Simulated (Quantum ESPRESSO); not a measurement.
# Rb2Te: band edges, effective masses and transport, part 4 of 5

Wanted: the gap, valleys, effective masses and constant-relaxation-time transport of Rb2Te.

Quantum ESPRESSO 7.5; DFT LDA, scalar-relativistic, plane waves, GBRV ultrasoft pseudopotentials.

So far, gap on the ground-state mesh (eV): step 2 (a first look on a coarse mesh) 1.65; step 3 (relaxation) 1.81. The relaxed cell has a = 8.261 Å (conventional setting).

### 5. Band mesh and path

A mesh of 12×12×12 points at fixed density shows where the extrema lie and feeds the interpolation.

The input, nscf.in:

```
 &control
  verbosity = 'high'
    calculation='nscf',
    prefix='x',
    outdir='./tmp',
    pseudo_dir='./pseudo',
 /
 &system
  nbnd = 21
    ibrav=0,
    nat=3,
    ntyp=2,
    ecutwfc=40.0,
    ecutrho=240.0,
    occupations='fixed',
 /
 &electrons
  diago_full_acc = .true.
  diago_thr_init = 1.0d-9
    conv_thr=1.0d-12,
    mixing_beta=0.7,
    electron_maxstep=100,
 /
ATOMIC_SPECIES
 Rb     85.4678  Rb.upf
 Te    127.6000  Te.upf
CELL_PARAMETERS angstrom
     0.000000000    4.130512711    4.130512711
     4.130512711    0.000000000    4.130512711
     4.130512711    4.130512711    0.000000000
ATOMIC_POSITIONS crystal
 Rb     0.250000000   0.250000000   0.250000000
 Rb     0.750000000   0.750000000   0.750000000
 Te     0.000000000   0.000000000   0.000000000
K_POINTS automatic
 12 12 12 0 0 0
```

The run is started by

```console
$ OMP_NUM_THREADS=1 mpirun -n 4 pw.x -nk 4 -in nscf.in > nscf.out
```

Output:

```text
[banner, memory and clock lines left out]
Program PWSCF v.7.5

     Atomic positions and unit cell read from directory:
     ./tmp/x.save/

     Message from routine setup:
     using ibrav=0 with symmetry is DISCOURAGED, use correct ibrav instead

     G-vector sticks info

     bravais-lattice index     =            0
     lattice parameter (alat)  =      11.0387  a.u.
     unit-cell volume          =     951.1269 (a.u.)^3
     number of atoms/cell      =            3
     number of atomic types    =            2
     number of electrons       =        24.00
     number of Kohn-Sham states=           21
     kinetic-energy cutoff     =      40.0000  Ry
     charge density cutoff     =     240.0000  Ry
     Exchange-correlation= SLA  PZ   NOGX NOGC
                           (   1   1   0   0   0   0   0)

     celldm(1)=  11.038697  celldm(2)=   0.000000  celldm(3)=   0.000000
     celldm(4)=   0.000000  celldm(5)=   0.000000  celldm(6)=   0.000000

     crystal axes: (cart. coord. in units of alat)
               a(1) = (   0.000000   0.707107   0.707107 )
               a(2) = (   0.707107   0.000000   0.707107 )
               a(3) = (   0.707107   0.707107   0.000000 )

     reciprocal axes: (cart. coord. in units 2 pi/alat)
               b(1) = ( -0.707107  0.707107  0.707107 )
               b(2) = (  0.707107 -0.707107  0.707107 )
               b(3) = (  0.707107  0.707107 -0.707107 )

     PseudoPot. # 1 for Rb read from file:
     ./pseudo/Rb.upf
     Pseudo is Ultrasoft + core correction, Zval =  9.0
     Using radial grid of  881 points,  6 beta functions with:
                l(1) =   0
                l(2) =   0
                l(3) =   1
                l(4) =   1
                l(5) =   2
                l(6) =   2
     Q(r) pseudized with  8 coefficients,  rinner =    1.900   1.900   1.900
                                                       1.900   1.900

     PseudoPot. # 2 for Te read from file:
     ./pseudo/Te.upf
     Pseudo is Ultrasoft + core correction, Zval =  6.0
     Using radial grid of  891 points,  5 beta functions with:
                l(1) =   0
                l(2) =   0
                l(3) =   1
                l(4) =   1
                l(5) =   2
     Q(r) pseudized with  6 coefficients,  rinner =    1.800   1.800   1.800
                                                       1.800   1.800

     atomic species   valence    mass     pseudopotential
     Rb                9.00    85.46780     Rb( 1.00)
     Te                6.00   127.60000     Te( 1.00)

     48 Sym. Ops., with inversion, found

   Cartesian axes

     site n.     atom                  positions (alat units)
         1        Rb     tau(   1) = (   0.3535534   0.3535534   0.3535534  )
         2        Rb     tau(   2) = (   1.0606602   1.0606602   1.0606602  )
         3        Te     tau(   3) = (   0.0000000   0.0000000   0.0000000  )

   Crystallographic axes

     site n.     atom                  positions (cryst. coord.)
         1        Rb     tau(   1) = (  0.2500000  0.2500000  0.2500000  )
         2        Rb     tau(   2) = (  0.7500000  0.7500000  0.7500000  )
         3        Te     tau(   3) = (  0.0000000  0.0000000  0.0000000  )

     number of k points=    72
                       cart. coord. in units 2pi/alat
        k(    1) = (   0.0000000   0.0000000   0.0000000), wk =   0.0011574
        k(    2) = (   0.0589256   0.0589256  -0.0589256), wk =   0.0092593
        k(    3) = (   0.1178511   0.1178511  -0.1178511), wk =   0.0092593
        k(    4) = (   0.1767767   0.1767767  -0.1767767), wk =   0.0092593
        k(    5) = (   0.2357023   0.2357023  -0.2357023), wk =   0.0092593
        k(    6) = (   0.2946278   0.2946278  -0.2946278), wk =   0.0092593
        [...]

                       cryst. coord.
        k(    1) = (   0.0000000   0.0000000   0.0000000), wk =   0.0011574
        k(    2) = (   0.0000000   0.0000000   0.0833333), wk =   0.0092593
        k(    3) = (   0.0000000   0.0000000   0.1666667), wk =   0.0092593
        k(    4) = (   0.0000000   0.0000000   0.2500000), wk =   0.0092593
        k(    5) = (   0.0000000   0.0000000   0.3333333), wk =   0.0092593
        k(    6) = (  -0.0000000  -0.0000000   0.4166667), wk =   0.0092593
        [...]

     Dense  grid:    59679 G-vectors     FFT dimensions: (  60,  60,  60)

     Smooth grid:    32647 G-vectors     FFT dimensions: (  45,  45,  45)

     Dynamical RAM for                 wfc:       1.30 MB

     Dynamical RAM for     wfc (w. buffer):       1.30 MB

     Dynamical RAM for           str. fact:       1.82 MB

     Dynamical RAM for           local pot:       0.00 MB

     Dynamical RAM for          nlocal pot:       3.04 MB

     Dynamical RAM for                qrad:       2.49 MB

     Dynamical RAM for          rho,v,vnew:       7.68 MB

     Dynamical RAM for           G-vectors:       3.66 MB

     Dynamical RAM for          h,s,v(r/c):       0.08 MB

     Dynamical RAM for          <psi|beta>:       0.02 MB

     Dynamical RAM for                 psi:       2.60 MB

     Dynamical RAM for                hpsi:       2.60 MB

     Dynamical RAM for                spsi:       2.60 MB

     Dynamical RAM for      wfcinit/wfcrot:       2.61 MB

     Dynamical RAM for           addusdens:      43.48 MB

     The potential is recalculated from file :
     ./tmp/x.save/charge-density

     negative rho (up, down):  1.261E-01 0.000E+00
     Starting wfcs are   24 randomized atomic wfcs

     Band Structure Calculation
     Davidson diagonalization with overlap

     Computing kpt #:     1  of    18 on this pool

     Computing kpt #:     2  of    18 on this pool

     Computing kpt #:     3  of    18 on this pool

     Computing kpt #:     4  of    18 on this pool

     Computing kpt #:     5  of    18 on this pool

     Computing kpt #:     6  of    18 on this pool

     Computing kpt #:     7  of    18 on this pool

     Computing kpt #:     8  of    18 on this pool

     Computing kpt #:     9  of    18 on this pool

     Computing kpt #:    10  of    18 on this pool

     Computing kpt #:    11  of    18 on this pool

     Computing kpt #:    12  of    18 on this pool

     Computing kpt #:    13  of    18 on this pool

     Computing kpt #:    14  of    18 on this pool

     Computing kpt #:    15  of    18 on this pool

     Computing kpt #:    16  of    18 on this pool

     Computing kpt #:    17  of    18 on this pool

     Computing kpt #:    18  of    18 on this pool

     ethr =  1.00E-09,  avg # of iterations = 36.7

     End of band structure calculation

          k = 0.0000 0.0000 0.0000 (  4015 PWs)   bands (ev):

   -23.5937 -23.5345  -7.8343  -7.8343  -7.8343  -7.5850  -7.5850  -7.5850
    -6.1014   2.3213   2.3213   2.3213   4.4497   6.8348   6.8348   9.1492
     9.1492   9.1492   9.5597   9.5597   9.5597

          k = 0.0589 0.0589-0.0589 (  4035 PWs)   bands (ev):

   -23.5926 -23.5355  -7.8333  -7.8308  -7.8308  -7.6065  -7.5900  -7.5900
    -6.0752   2.2634   2.3333   2.3333   4.6077   6.8504   6.8504   8.9047
     9.1685   9.1685   9.4237   9.5342   9.5342

          k = 0.1179 0.1179-0.1179 (  4047 PWs)   bands (ev):

   -23.5895 -23.5383  -7.8331  -7.8203  -7.8203  -7.6586  -7.6043  -7.6043
    -6.0077   2.1431   2.3665   2.3665   5.0073   6.8993   6.8993   8.4643
     9.0031   9.1708   9.1708   9.4991   9.4991

          k = 0.1768 0.1768-0.1768 (  4050 PWs)   bands (ev):

   -23.5847 -23.5429  -7.8440  -7.8032  -7.8032  -7.7109  -7.6266  -7.6266
    -5.9238   2.0367   2.4127   2.4127   5.5020   6.9844   6.9844   7.9999
     8.6171   9.0838   9.0838   9.4724   9.4724

     [... levels at further points cut ...]
          k =-0.7071 0.3536 0.0000 (  4056 PWs)   bands (ev):

   -23.5632 -23.5632  -8.1220  -7.9340  -7.7298  -7.7298  -7.5270  -7.5232
    -5.7204   2.1462   2.1462   2.6320   5.5982   7.1888   7.1888   8.0564
     8.6828   8.6828   9.5335   9.7384  10.8169

     highest occupied, lowest unoccupied level (ev):     2.6417    4.4497

     XML data file, pseudopotentials, collected wavefunctions
```

It took 19 s on 4 MPI ranks of Arm Neoverse V2, shared host; peak memory 0.1 GiB.

Numbers from this step:

```
gap on the band mesh : 1.808 eV
```

### 6. Bands along a path

Eigenvalues along a path through the zone show the dispersion between the points of the mesh.

A path through the symmetry points, for the eye.

bands.in, as its differences from nscf.in of step 5:

```diff
@@ -2,3 +2,3 @@
   verbosity = 'high'
-    calculation='nscf',
+    calculation='bands',
     prefix='x',
@@ -34,3 +34,12 @@
  Te     0.000000000   0.000000000   0.000000000
-K_POINTS automatic
- 12 12 12 0 0 0
+K_POINTS crystal
+ 50
+   0.000000000  0.000000000  0.000000000 1
+   0.062500000  0.000000000  0.062500000 1
+   0.125000000  0.000000000  0.125000000 1
+   0.187500000  0.000000000  0.187500000 1
+   0.250000000  0.000000000  0.250000000 1
+   0.312500000  0.000000000  0.312500000 1
+   0.375000000  0.000000000  0.375000000 1
+   0.437500000  0.000000000  0.437500000 1
+      [... 42 more points cut here ...]
```

The run is started by

```console
$ OMP_NUM_THREADS=1 mpirun -n 4 pw.x -nk 4 -in bands.in > bands.out
```

Output:

```text
[banner, memory and clock lines left out]
Program PWSCF v.7.5

     Atomic positions and unit cell read from directory:
     ./tmp/x.save/

     Message from routine setup:
     using ibrav=0 with symmetry is DISCOURAGED, use correct ibrav instead

     G-vector sticks info

     bravais-lattice index     =            0
     lattice parameter (alat)  =      11.0387  a.u.
     unit-cell volume          =     951.1269 (a.u.)^3
     number of atoms/cell      =            3
     number of atomic types    =            2
     number of electrons       =        24.00
     number of Kohn-Sham states=           21
     kinetic-energy cutoff     =      40.0000  Ry
     charge density cutoff     =     240.0000  Ry
     Exchange-correlation= SLA  PZ   NOGX NOGC
                           (   1   1   0   0   0   0   0)

     celldm(1)=  11.038697  celldm(2)=   0.000000  celldm(3)=   0.000000
     celldm(4)=   0.000000  celldm(5)=   0.000000  celldm(6)=   0.000000

     crystal axes: (cart. coord. in units of alat)
               a(1) = (   0.000000   0.707107   0.707107 )
               a(2) = (   0.707107   0.000000   0.707107 )
               a(3) = (   0.707107   0.707107   0.000000 )

     reciprocal axes: (cart. coord. in units 2 pi/alat)
               b(1) = ( -0.707107  0.707107  0.707107 )
               b(2) = (  0.707107 -0.707107  0.707107 )
               b(3) = (  0.707107  0.707107 -0.707107 )

     PseudoPot. # 1 for Rb read from file:
     ./pseudo/Rb.upf
     Pseudo is Ultrasoft + core correction, Zval =  9.0
     Using radial grid of  881 points,  6 beta functions with:
                l(1) =   0
                l(2) =   0
                l(3) =   1
                l(4) =   1
                l(5) =   2
                l(6) =   2
     Q(r) pseudized with  8 coefficients,  rinner =    1.900   1.900   1.900
                                                       1.900   1.900

     PseudoPot. # 2 for Te read from file:
     ./pseudo/Te.upf
     Pseudo is Ultrasoft + core correction, Zval =  6.0
     Using radial grid of  891 points,  5 beta functions with:
                l(1) =   0
                l(2) =   0
                l(3) =   1
                l(4) =   1
                l(5) =   2
     Q(r) pseudized with  6 coefficients,  rinner =    1.800   1.800   1.800
                                                       1.800   1.800

     atomic species   valence    mass     pseudopotential
     Rb                9.00    85.46780     Rb( 1.00)
     Te                6.00   127.60000     Te( 1.00)

     48 Sym. Ops., with inversion, found

   Cartesian axes

     site n.     atom                  positions (alat units)
         1        Rb     tau(   1) = (   0.3535534   0.3535534   0.3535534  )
         2        Rb     tau(   2) = (   1.0606602   1.0606602   1.0606602  )
         3        Te     tau(   3) = (   0.0000000   0.0000000   0.0000000  )

   Crystallographic axes

     site n.     atom                  positions (cryst. coord.)
         1        Rb     tau(   1) = (  0.2500000  0.2500000  0.2500000  )
         2        Rb     tau(   2) = (  0.7500000  0.7500000  0.7500000  )
         3        Te     tau(   3) = (  0.0000000  0.0000000  0.0000000  )

     number of k points=    50
                       cart. coord. in units 2pi/alat
        k(    1) = (   0.0000000   0.0000000   0.0000000), wk =   0.0400000
        k(    2) = (   0.0000000   0.0883883   0.0000000), wk =   0.0400000
        k(    3) = (   0.0000000   0.1767767   0.0000000), wk =   0.0400000
        k(    4) = (  -0.0000000   0.2651650   0.0000000), wk =   0.0400000
        k(    5) = (   0.0000000   0.3535534   0.0000000), wk =   0.0400000
        k(    6) = (   0.0000000   0.4419417  -0.0000000), wk =   0.0400000
        [...]

                       cryst. coord.
        k(    1) = (   0.0000000   0.0000000   0.0000000), wk =   0.0400000
        k(    2) = (   0.0625000   0.0000000   0.0625000), wk =   0.0400000
        k(    3) = (   0.1250000   0.0000000   0.1250000), wk =   0.0400000
        k(    4) = (   0.1875000   0.0000000   0.1875000), wk =   0.0400000
        k(    5) = (   0.2500000   0.0000000   0.2500000), wk =   0.0400000
        k(    6) = (   0.3125000   0.0000000   0.3125000), wk =   0.0400000
        [...]

     Dense  grid:    59679 G-vectors     FFT dimensions: (  60,  60,  60)

     Smooth grid:    32647 G-vectors     FFT dimensions: (  45,  45,  45)

     Dynamical RAM for                 wfc:       1.30 MB

     Dynamical RAM for     wfc (w. buffer):       1.30 MB

     Dynamical RAM for           str. fact:       1.82 MB

     Dynamical RAM for           local pot:       0.00 MB

     Dynamical RAM for          nlocal pot:       3.04 MB

     Dynamical RAM for                qrad:       2.49 MB

     Dynamical RAM for          rho,v,vnew:       7.68 MB

     Dynamical RAM for           G-vectors:       3.66 MB

     Dynamical RAM for          h,s,v(r/c):       0.08 MB

     Dynamical RAM for          <psi|beta>:       0.02 MB

     Dynamical RAM for                 psi:       2.60 MB

     Dynamical RAM for                hpsi:       2.60 MB

     Dynamical RAM for                spsi:       2.60 MB

     Dynamical RAM for      wfcinit/wfcrot:       2.61 MB

     Dynamical RAM for           addusdens:      43.48 MB

     The potential is recalculated from file :
     ./tmp/x.save/charge-density

     negative rho (up, down):  1.261E-01 0.000E+00
     Starting wfcs are   24 randomized atomic wfcs

     Band Structure Calculation
     Davidson diagonalization with overlap

     Computing kpt #:     1  of    13 on this pool

     Computing kpt #:     2  of    13 on this pool

     Computing kpt #:     3  of    13 on this pool

     Computing kpt #:     4  of    13 on this pool

     Computing kpt #:     5  of    13 on this pool

     Computing kpt #:     6  of    13 on this pool

     Computing kpt #:     7  of    13 on this pool

     Computing kpt #:     8  of    13 on this pool

     Computing kpt #:     9  of    13 on this pool

     Computing kpt #:    10  of    13 on this pool

     Computing kpt #:    11  of    13 on this pool

     Computing kpt #:    12  of    13 on this pool

     Computing kpt #:    13  of    13 on this pool

     ethr =  1.00E-09,  avg # of iterations = 35.3

     End of band structure calculation

          k = 0.0000 0.0000 0.0000 (  4015 PWs)   bands (ev):

   -23.5937 -23.5345  -7.8343  -7.8343  -7.8343  -7.5850  -7.5850  -7.5850
    -6.1014   2.3213   2.3213   2.3213   4.4497   6.8348   6.8348   9.1492
     9.1492   9.1492   9.5597   9.5597   9.5597

          k = 0.0000 0.0884 0.0000 (  4035 PWs)   bands (ev):

   -23.5929 -23.5353  -7.8372  -7.8372  -7.8225  -7.6121  -7.5834  -7.5834
    -6.0816   2.2695   2.3339   2.3339   4.5703   6.8277   6.8621   9.0727
     9.1040   9.1040   9.3585   9.5982   9.5982

          k = 0.0000 0.1768 0.0000 (  4047 PWs)   bands (ev):

   -23.5906 -23.5373  -7.8452  -7.8452  -7.7885  -7.6852  -7.5787  -7.5787
    -6.0287   2.1464   2.3697   2.3697   4.8947   6.7780   6.9428   8.8665
     8.9557   9.0138   9.0138   9.6629   9.6629

          k =-0.0000 0.2652 0.0000 (  4056 PWs)   bands (ev):

   -23.5873 -23.5404  -7.8571  -7.8571  -7.7861  -7.7371  -7.5716  -7.5716
    -5.9580   2.0071   2.4229   2.4229   5.3460   6.6457   7.0739   8.2709
     8.9305   8.9305   8.9795   9.6917   9.6917

     [... levels at further points cut ...]
          k = 0.0000 0.7071 0.0000 (  4088 PWs)   bands (ev):

   -23.5729 -23.5533  -8.1452  -7.9066  -7.9066  -7.5420  -7.5420  -7.5081
    -5.7259   1.7002   2.6417   2.6417   5.4342   6.5069   7.9086   8.5252
     8.9395   8.9395   9.3787   9.3787   9.4561

     XML data file, pseudopotentials, collected wavefunctions
```

Wall time 13 s (4 MPI ranks); peak memory 0.1 GiB; 54 s of CPU time.

The electronic bands at the labelled points (eV, zero at the Fermi or highest occupied level of the dense run; v1 is the highest filled band, c1 the lowest empty one):

| point | v3 | v2 | v1 | c1 | c2 | c3 | c4 |
| --- | --- | --- | --- | --- | --- | --- | --- |
| Γ | -0.32 | -0.32 | -0.32 | 1.81 | 4.19 | 4.19 | 6.51 |
| halfway | -0.76 | -0.16 | -0.16 | 3.14 | 3.89 | 4.61 | 5.05 |
| X | -0.94 | 0.00 | 0.00 | 2.79 | 3.87 | 5.27 | 5.88 |
| halfway | -0.88 | -0.07 | -0.01 | 2.84 | 3.96 | 5.31 | 5.61 |
| U | -0.70 | -0.25 | -0.04 | 2.97 | 4.17 | 5.27 | 5.41 |
| jump to K | -0.70 | -0.25 | -0.04 | 2.97 | 4.17 | 5.27 | 5.41 |
| halfway | -0.63 | -0.23 | -0.21 | 3.21 | 4.21 | 4.36 | 5.50 |
| Γ | -0.32 | -0.32 | -0.32 | 1.81 | 4.19 | 4.19 | 6.51 |
| halfway | -0.60 | -0.23 | -0.23 | 2.86 | 4.34 | 4.34 | 5.36 |
| L | -0.70 | -0.13 | -0.13 | 3.85 | 4.05 | 4.61 | 4.61 |
| halfway | -0.59 | -0.33 | -0.08 | 3.32 | 4.29 | 4.85 | 4.89 |
| W | -0.49 | -0.49 | -0.01 | 2.96 | 4.55 | 4.55 | 5.42 |
| halfway | -0.81 | -0.15 | -0.01 | 2.87 | 4.06 | 5.16 | 5.66 |
| X | -0.94 | 0.00 | 0.00 | 2.79 | 3.87 | 5.27 | 5.88 |

On this path the gap is indirect, 1.81 eV, with the valence top at X and the conduction bottom at Γ. The least direct gap is 2.13 eV.

(Continued in part 5 of 5.)

[Launcher and loader lines and one remark on files are left out of these logs.]

[Logs are printed without paths, hosts, clocks, repeated set-up lines and the standing remarks that a program may print on its own settings, such as how far it seeks lower states.]

[Hosts, paths, dates, database ids (printed as entryN), source tags and the programs' standing remarks are cut or masked in the printed files.]
